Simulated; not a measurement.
# Quasiparticle gap of MoS2 (layers cut from the bulk crystal), part 2 of 3

How far does one-shot GW move the PBEsol gap of MoS2 (layers cut from the bulk crystal)?

PBEsol, then G0W0 on it, plane waves, PAW. Known limits of the many-body steps: not at the basis limit; coarse mesh for a sheet; no spin-orbit coupling.

So far: Set-up; Relaxation.

## (3) The PBEsol band structure

The cheap functional maps the bands first; the places of the edges decide which points the dearer methods must see.

This step: DFT, PBEsol, plane waves, PAW.

The cell differs from the one that the last finished run ended in (c 58.000 → 52.600 Å).

The input, input.yaml:

```yaml
crystal:
  lattice:
    - [3.1158716118, 0.0, 0.0]
    - [-1.5579358059, 2.6984239707, 0.0]
    - [0.0, 0.0, 52.6]
  atoms:
    - { symbol: S, position: [0.75, 0.25, 0.3600360148] }
    - { symbol: Mo, position: [0.0833333333, 0.9166666667, 0.3897436905] }
    - { symbol: S, position: [0.75, 0.25, 0.4194346753] }
    - { symbol: S, position: [0.0833333333, 0.9166666667, 0.4703538471] }
    - { symbol: Mo, position: [0.4166666667, 0.5833333333, 0.4999636025] }
    - { symbol: S, position: [0.0833333333, 0.9166666667, 0.529649471] }
    - { symbol: S, position: [0.4166666667, 0.5833333333, 0.5805773126] }
    - { symbol: Mo, position: [0.75, 0.25, 0.6102250258] }
    - { symbol: S, position: [0.4166666667, 0.5833333333, 0.6399639852] }
  periodic: [true, true, false]
kpoints:
  mp_grid: { grid: [9, 9, 1] }
  band_path:
    path:
      - [0, 0, 0]
      - [0.5, 0, 0]
      - [0.3333333333333, 0.3333333333333, 0]
      - [0, 0, 0]
    npoints: 10
hamiltonian:
  xc: pbesol
scf:
  occupations: { method: fermi_dirac, width: 0.02 }
  n_extra_bands: 7
output:
  eigenvalues: true
  forces: true
  stress: true
  write_density: true
  write_potential: true
  elf: true
  volumetric_format: npy
```

The run is started by

```bash
dft run input.yaml --threads 3 --pin off --max-ram 92160MiB --backend cuda --events-out ev --progress --plain --runs-dir out --devices 1 --max-vram 13GiB
```

Numbers of over 12 decimals in the logs are rounded to 6 here.

Log:

```text
[...]
GPUs: using 1 of 1 available (devices: 1).
[...]
GPU FFT provider: cuFFT
GPU libraries: cuBLAS 13.8.2, cuFFT 12.4.0, cuSOLVER 12.3.4
Crystal: 9 atoms, lattice volume = 442.258 Å³
Basis set: ecut = 420 eV, 8587 PW (Γ), exchange–correlation on 48×48×720 points (8 copies of the dense FFT grid, shifted against one another)
Bands: 46, of which v1, the nominal top of the filled ones, is band 39 counted from 1 (38 counted from 0)
Symmetry: 6 space group operations
[...]
k-points: 12 of 81 (time reversal used)
[...]
GPU buffer pool allocated for 207360 grid points (all kernels)
[...]
SCF iter   1: F=—  HF=-20010.371773 eV  |F-HF|=—  |Δ(HF+E_count)|=         —  Δρ=4.21e-3  dr2=1.96e-1  ethr=1.77e-3  ⟨swp⟩=11.8  Hψ=3556  notcnv=0
[...]
SCF iter  11: F=-20010.373592 eV  HF=-20010.373592 eV  |F-HF|=4.09e-9  |Δ(HF+E_count)|=   9.55e-9  Δρ=1.46e-6  dr2=2.65e-8  ethr=1.28e-10  ⟨swp⟩=24.7  Hψ=7659  notcnv=0
SCF 1 converged in 11 iterations: F = -20010.373592 eV  dr2 = 2.65e-8
[...]
NSCF: frozen V_eff on 31 k-points
SCF converged after 11 iterations
Free energy (F): -20010.373592 eV
[...]
Internal energy: -20010.373592 eV  (E = F + TS)
E sigma→0 (E₀):  -20010.373592 eV
Fermi energy:    -4.686088 eV
[...]
--- Forces (eV/Å), atoms counted from 1 ---
  atom   1  S      0.00000000     0.00000000    -0.07850344
  atom   2  Mo     0.00000000     0.00000000    -0.10201361
  atom   3  S      0.00000000     0.00000000    -0.03928581
  atom   4  S      0.00000000     0.00000000     0.01181688
  atom   5  Mo     0.00000000     0.00000000    -0.00065506
  atom   6  S      0.00000000     0.00000000    -0.01107967
  atom   7  S      0.00000000     0.00000000     0.04030050
  atom   8  Mo     0.00000000     0.00000000     0.10129685
  atom   9  S      0.00000000     0.00000000     0.07814540
  max |Σ_I F_I| component: 2.20e-5 eV/Å
--- 2D stress c σ (N/m, compression-positive) ---
        6.166253       0.000000       0.000000
        0.000000       6.166253       0.000000
        0.000000       0.000000       0.000000
  P = ½ c Tr σ = 6.1663 N/m
--- Band table (eV; the first three rows and the last of 12) ---
  k-point 0: bands = [... 35 lower, -6.9163, -6.4020, -5.4351, -5.0713, -3.1770, -3.1770, -3.0622, -3.0622, ... 3 higher]
  k-point 1: bands = [... 35 lower, -6.6542, -6.3933, -5.6965, -5.4970, -3.3453, -3.3118, -3.2149, -3.1881, ... 3 higher]
  k-point 2: bands = [... 35 lower, -6.8647, -6.7182, -6.5326, -6.3897, -3.9793, -3.6762, -3.5874, -3.4013, ... 3 higher]
  k-point 11: bands = [... 35 lower, -7.9722, -6.0684, -5.9527, -5.8178, -4.1661, -4.0770, -3.9455, -3.1248, ... 3 higher]
```

The job ended after 12 s (1 × NVIDIA H100 80GB HBM3 (shared by 6 runs) with 3 threads of AMD EPYC 7R13 (Zen 3), shared host; peak memory 1.1 GiB; 16 s of CPU time).

The column dr2 measures how far the density is from self-consistency, as an energy; F and HF (Harris–Foulkes) agree once it is small.

This step gave:

```
filled bands                    : 39
gap                             : 0.7479 eV
valence top at                  : Γ
conduction bottom at            : k = (0.167, 0.167, 0.000)
least direct gap                : 1.652 eV
cell height                     : 52.60 Å
thickness between outer atoms   : 14.72 Å
ionisation potential (top face) : 5.189 eV
electron affinity (top face)    : 4.441 eV
```

The gap is indirect, with the least direct gap 0.90 eV higher.

The electronic bands at the labelled points (eV, zero at the top of the highest nominally filled band):

```
  point  band 36  band 37  band 38  band 39  band 40  band 41  band 42  band 43
      Γ    -1.84    -1.33    -0.36     0.00     1.89     1.89     2.01     2.01
halfway    -1.91    -1.81    -1.65    -1.50     1.05     1.38     1.41     1.59
      M    -1.72    -1.58    -1.56    -1.43     1.50     1.60     1.73     1.92
halfway    -2.64    -1.32    -1.18    -1.04     1.36     1.45     1.58     2.17
      K    -2.90    -1.00    -0.88    -0.75     0.91     0.99     1.13     1.95
halfway    -1.83    -1.76    -1.68    -1.59     0.75     1.07     1.37     1.64
      Γ    -1.84    -1.33    -0.36     0.00     1.89     1.89     2.01     2.01
```

ELF in the ca plane at fractional y = 0.250, with atoms of S and Mo within 0.2 Å of it. It is the smooth field of the valence electrons, not physical close to the nuclei.

Ten even steps from '0' (0.00) to '9' (0.94), each cell a mean:
```
00000000000000258998678423686799400122223222
00000000000001379995037523660189710000134321
00000000000001368996257523673489600011134321
00000000000000147899887312588898302343222223
00000000000000002456763222257653025777422236
00000000000000000001221243112210047888523337
00000000000000000123432232134421037887423236
00000000000000024788886212478885113565322224
```
Columns run along c (16.0 Å, from fractional 0.22 to 0.53 of the cell), rows up along a (3.1 Å). Atoms in or near the plane, at fractional coordinates: S at (0.36, 0.75), S at (0.42, 0.75).

Electrostatic potential energy in the ca plane at fractional y = 0.250, with atoms of S and Mo within 0.2 Å of it. With pseudopotentials it is smooth inside the atoms' cores, unlike the true potential.

Ten even steps from '0' (-43 eV) to '9' (0 eV), each cell a mean:
```
99999999999999999851005888730027999999988899
99999999999999999820203788601106999999999999
99999999999999999830004888610016999999999999
99999999999999999973237777752258999988888888
99999999999999999998887656788889999877765678
99999999999999999999987534689999998767753467
99999999999999999999887645788899998777764577
99999999999999999986567777775679999888877788
```
Columns run along c (16.0 Å, from fractional 0.22 to 0.53 of the cell; values clipped at the 3rd and 97th percentile), rows up along a (3.1 Å). Atoms in or near the plane, at fractional coordinates: S at (0.36, 0.75), S at (0.42, 0.75).

## (4) One-shot GW

Now the one-shot GW correction: screening in the RPA, then the self-energy of the levels asked for.

This step: G0W0 on PBEsol, plane waves, PAW.

input.yaml, the sections that differ from step 3:

```yaml
kpoints:
  mp_grid: { grid: [9, 9, 1] }
scf:
  occupations: { method: fixed }
  convergence: { dr2_threshold: 1.0e-10 }
gw:
  n_empty_bands: 588
  ecut_chi: 70.0
  qp_bands: [v3, c3]
  qp_kpoints: band_edges
  screening: { model: contour_deformation }
# crystal, hamiltonian: as in step 3
# output: removed
```

Log:

```text
GPUs: using 1 of 1 available (devices: 1).
[...]
GPU FFT provider: cuFFT
GPU libraries: cuBLAS 13.8.2, cuFFT 12.4.0, cuSOLVER 12.3.4
Crystal: 9 atoms, lattice volume = 442.258 Å³
Basis set: ecut = 420 eV, 8587 PW (Γ)
Bands: 48, of which v1, the nominal top of the filled ones, is band 39 counted from 1 (38 counted from 0)
Symmetry: 6 space group operations
[...]
k-points: 12 of 81 (time reversal used)
[...]
GPU buffer pool allocated for 207360 grid points (all kernels)
[...]
SCF iter   1: F=—  HF=-20010.372468 eV  |F-HF|=—  |Δ(HF+E_count)|=         —  Δρ=4.21e-3  dr2=1.96e-1  ethr=1.77e-3  ⟨swp⟩=7.2  Hψ=3155  notcnv=0  defer=74
[...]
SCF iter  16: F=-20010.373780 eV  HF=-20010.373780 eV  |F-HF|=6.18e-11  |Δ(HF+E_count)|=  2.36e-10  Δρ=6.01e-8  dr2=2.93e-11  ethr=1.00e-12  ⟨swp⟩=2.2  Hψ=1395  notcnv=0
SCF 1 converged in 16 iterations: F = -20010.373780 eV  dr2 = 2.93e-11
[...]
the band table was solved once the SCF had ended and its energy, with any forces and stress, was formed, with the checks that follow a solve (2972 applications of the Hamiltonian). They found nothing against the state; the energy, forces and stress were not computed again (output.eigenvalues in the input reference)
[...]
G₀W₀ screening: q 1/12
[... further progress lines ...]
[...]
SCF converged after 16 iterations
Free energy (F): -20010.373780 eV
[...]
Internal energy: -20010.373780 eV  (E = F + TS)
E sigma→0 (E₀):  -20010.373780 eV
Fermi energy:    -5.070796 eV
[...]
--- Band table (eV; the first three rows and the last of 12) ---
  k-point 0: bands = [... 35 lower, -6.9157, -6.4015, -5.4346, -5.0708, -3.1765, -3.1765, -3.0617, -3.0617, ... 5 higher]
  k-point 1: bands = [... 35 lower, -6.6536, -6.3928, -5.6960, -5.4965, -3.3447, -3.3113, -3.2143, -3.1876, ... 5 higher]
  k-point 2: bands = [... 35 lower, -6.8642, -6.7177, -6.5321, -6.3892, -3.9787, -3.6756, -3.5869, -3.4008, ... 5 higher]
  k-point 11: bands = [... 35 lower, -7.9716, -6.0678, -5.9522, -5.8172, -4.1656, -4.0765, -3.9449, -3.1243, ... 5 higher]
--- G₀W₀: contour deformation, 7 samples at zero and on the imaginary axis and 2 off it, 81 q-points, 588 empty bands' worth ---
  eigenvalues of the whole cell's RPA ε∞ on this k-mesh (on a slab, of 1 + 4πα/V) = 1.2901, 6.0069, 6.0069; static W/v taken at q = 0 is 0.307821
  gw.qp_kpoints: band_edges: 10 of 12 stored k-points solved, in 1 pass; an edge of the gap read off the rows below is read off those points alone
    valence top: of the k-points left out ik 8 came nearest to being solved in a further pass, in band 39 (counted from 1, as in the quasiparticle table): it holds the edge there only if its correction is more favourable than any solved in that band by at least 1.075 eV; those differ by 0.157 eV
    conduction bottom: of the k-points left out ik 4 came nearest to being solved in a further pass, in band 40 (counted from 1, as in the quasiparticle table): it holds the edge there only if its correction is more favourable than any solved in that band by at least 0.615 eV; those differ by 0.166 eV
    ik  band        ε_KS         Σx   Σc(E_QP)       V_xc       Z   E_QP_lin       E_QP  E_QP is
     0    37     -6.4015   -18.6534     1.2465   -17.5009  0.7328    -6.3077    -6.3074  root
     0    38     -5.4346   -19.1623     1.0456   -18.2177  0.7451    -5.3337    -5.3335  root
     0    39     -5.0708   -19.5613     0.6631   -19.0927  0.7443    -4.8767    -4.8763  root
     0    40     -3.1765   -13.7595    -3.9576   -18.4299  0.7406    -2.4517    -2.4637  root
     0    41     -3.1765   -13.7595    -3.9576   -18.4299  0.7406    -2.4517    -2.4637  root
     0    42     -3.0617   -13.7319    -4.0110   -18.4546  0.7391    -2.3376    -2.3500  root
     1    37     -6.3928   -18.7917     1.3408   -17.5248  0.7339    -6.3191    -6.3189  root
     1    38     -5.6960   -19.1877     1.1839   -18.0946  0.7442    -5.6053    -5.6051  root
     1    39     -5.4965   -19.3911     0.9095   -18.6432  0.7432    -5.3352    -5.3349  root
     1    40     -3.3447   -13.5716    -3.9682   -18.2250  0.7340    -2.6477    -2.6597  root
     1    41     -3.3113   -13.8909    -4.0217   -18.6280  0.7402    -2.5841    -2.5960  root
     1    42     -3.2143   -13.8182    -4.0181   -18.5356  0.7417    -2.5035    -2.5150  root
     2    37     -6.7177   -18.9991     1.5639   -17.4913  0.7323    -6.6617    -6.6616  root
     2    38     -6.5321   -19.2138     1.3727   -17.9612  0.7363    -6.4122    -6.4119  root
     2    39     -6.3892   -19.3022     1.3597   -18.0612  0.7351    -6.2707    -6.2704  root
     2    40     -3.9787   -13.6493    -3.7760   -18.0791  0.7437    -3.3163    -3.3249  root
     2    41     -3.6756   -13.7325    -3.8778   -18.2889  0.7400    -2.9867    -2.9971  root
     2    42     -3.5869   -14.3692    -3.8141   -18.8760  0.7351    -2.8830    -2.8943  root
     3    37     -7.0664   -19.6350     2.0724   -17.5628  0.7327    -7.0661    -7.0661  root
     3    38     -6.9728   -18.9718     1.5377   -17.5317  0.7342    -6.8753    -6.8750  root
     3    39     -6.8379   -18.9710     1.5061   -17.5536  0.7316    -6.7493    -6.7491  root
     3    40     -3.8381   -14.2896    -4.0557   -19.0711  0.7384    -3.1003    -3.1123  root
     3    41     -3.7414   -15.3907    -4.0555   -20.2398  0.7322    -2.9327    -2.9478  root
     3    42     -3.5930   -15.4103    -4.0909   -20.2898  0.7316    -2.7890    -2.8044  root
     5    37     -6.4976   -18.9305     1.6533   -17.2829  0.7346    -6.4918    -6.4918  root
     5    38     -6.2623   -19.2935     1.3273   -18.0791  0.7400    -6.1495    -6.1492  root
     5    39     -6.1378   -19.2838     1.3610   -18.0196  0.7391    -6.0411    -6.0409  root
     5    40     -3.9197   -13.5833    -3.7023   -17.9232  0.7430    -3.2738    -3.2821  root
     5    41     -3.7092   -13.7504    -3.7951   -18.2146  0.7422    -3.0307    -3.0403  root
     5    42     -3.5107   -13.8784    -4.1291   -18.7760  0.7435    -2.7289    -2.7424  root
     6    37     -6.8841   -19.2829     1.8704   -17.4275  0.7340    -6.8691    -6.8691  root
     6    38     -6.8090   -19.5970     1.6141   -18.1021  0.7336    -6.6901    -6.6898  root
     6    39     -6.6851   -19.7502     1.4738   -18.4288  0.7284    -6.5332    -6.5327  root
     6    40     -4.2497   -13.7799    -3.6624   -18.1045  0.7465    -3.5794    -3.5876  root
     6    41     -3.9402   -14.0081    -3.8034   -18.5085  0.7424    -3.2333    -3.2433  root
     6    42     -3.6739   -14.3389    -3.9321   -18.9966  0.7386    -2.9367    -2.9484  root
     7    37     -6.7117   -19.2246     1.4139   -17.9096  0.7350    -6.6130    -6.6127  root
     7    38     -6.6036   -19.2937     1.4121   -18.0113  0.7401    -6.4742    -6.4739  root
     7    39     -6.4668   -19.3117     1.3958   -18.0254  0.7349    -6.3576    -6.3573  root
     7    40     -3.9341   -14.6445    -3.9457   -19.3295  0.7399    -3.1830    -3.1948  root
[...]
10    37     -6.3730   -19.1678     0.9084   -18.4501  0.7369    -6.1828    -6.1823  root
    10    38     -6.2527   -19.2453     0.9119   -18.5509  0.7415    -6.0360    -6.0352  root
    10    39     -6.1133   -19.2612     0.8975   -18.5618  0.7371    -5.9158    -5.9152  root
    10    40     -3.8918   -15.6830    -3.8697   -20.3285  0.7347    -3.1026    -3.1161  root
    10    41     -3.7387   -15.8616    -3.9260   -20.5739  0.7332    -2.9380    -2.9524  root
    10    42     -3.5706   -16.0586    -3.9720   -20.8325  0.7300    -2.7527    -2.7687  root
    11    37     -6.0678   -19.2237     0.5945   -18.8678  0.7382    -5.8299    -5.8291  root
    11    38     -5.9522   -19.2747     0.5946   -18.9455  0.7433    -5.6877    -5.6868  root
    11    39     -5.8172   -19.2866     0.5820   -18.9500  0.7383    -5.5726    -5.5719  root
    11    40     -4.1656   -16.1636    -3.7086   -20.6756  0.7354    -3.3479    -3.3621  root
    11    41     -4.0765   -16.1839    -3.6962   -20.6692  0.7403    -3.2754    -3.2875  root
    11    42     -3.9449   -16.1758    -3.6931   -20.6746  0.7354    -3.1258    -3.1392  root
```

Wall time 3.6 min (1 × NVIDIA H100 80GB HBM3 (shared by 6 runs) with 3 threads); peak memory 3.2 GiB; 5.6 min of CPU time.

This step gave:

| Property | Result |
| --- | --- |
| bands summed | 627 |
| plane waves in the screening matrix | 587 |
| q-points in the mesh | 81 |
| G0W0 gap on the mesh | 1.289 eV |
| k of the valence top | 0, 0, 0 |
| k of the conduction bottom | 0.1111, 0.2222, 0 |
| starting gap on the mesh | 0.8211 eV |
| Z at the valence top | 0.7443 |
| Z at the conduction bottom | 0.7465 |
| least direct G0W0 gap on the computed points | 2.210 eV |

The gap on the mesh goes from 0.82 eV to 1.29 eV, a correction of +0.47 eV. Between the two edge states, bare exchange in place of the xc potential would open the gap by 4.79 eV, and correlation takes back 4.33 eV. The start differs from the 0.75 eV found before because this mesh misses an edge.

Limits: finite bands, cutoff and mesh; coarse mesh for a sheet; no spin-orbit coupling. v1 is the top filled band, c1 the lowest empty one. Levels before and after the correction, in eV, zero at the valence-band top of each column:

```
           conduction bottom  valence top
Kohn-Sham               0.82         0.00
     G0W0               1.29         0.00
```

```
                        level  occupation  energy (eV)
Kohn-Sham                Γ v3           2       -1.331
Kohn-Sham                Γ v2           2       -0.364
Kohn-Sham                Γ v1           2        0.000
Kohn-Sham             Γ c1-c2           0        1.894
Kohn-Sham                Γ c3           0        2.009
Kohn-Sham  (0.111 0.222 0) v3           2       -1.813
Kohn-Sham  (0.111 0.222 0) v2           2       -1.738
Kohn-Sham  (0.111 0.222 0) v1           2       -1.614
Kohn-Sham  (0.111 0.222 0) c1           0        0.821
Kohn-Sham  (0.111 0.222 0) c2           0        1.131
Kohn-Sham  (0.111 0.222 0) c3           0        1.397
     G0W0                Γ v3           2       -1.431
     G0W0                Γ v2           2       -0.457
     G0W0                Γ v1           2        0.000
     G0W0             Γ c1-c2           0        2.413
     G0W0                Γ c3           0        2.526
     G0W0  (0.111 0.222 0) v3           2       -1.993
     G0W0  (0.111 0.222 0) v2           2       -1.813
     G0W0  (0.111 0.222 0) v1           2       -1.656
     G0W0  (0.111 0.222 0) c1           0        1.289
     G0W0  (0.111 0.222 0) c2           0        1.633
     G0W0  (0.111 0.222 0) c3           0        1.928
```

The parts of the quasiparticle energy at the two band edges (eV; QP = start + Σx + Σc − Vxc):

```
 run               edge  start      Σx     Σc     Vxc     Z     QP
G0W0        valence top  -5.07  -19.56   0.66  -19.09  0.74  -4.88
G0W0  conduction bottom  -4.25  -13.78  -3.66  -18.10  0.75  -3.59
```

The mesh misses an edge: the PBEsol gap is 0.82 eV on it and 0.75 eV over path and its own mesh together. Taking the shift of +0.47 eV as rigid gives 1.22 eV for the zone.

(Continued in part 3 of 3.)

[Paths, hosts, dates, memory and timing lines, banners, echoed tables and standing remarks are left out of the program output.]

[Logs are printed without paths, hosts, clocks, repeated set-up lines and the standing remarks that a program may print on its own settings, such as how far it seeks lower states.]

[Runs of the session that timed out or met a known fault of the program may be left out.]

[Cells called generated may have been cut or substituted from an entry of the Crystallography Open Database or the Materials Project.]

[Hosts, paths, dates, database ids (printed as entryN), source tags and the programs' standing remarks are cut or masked in the printed files.]
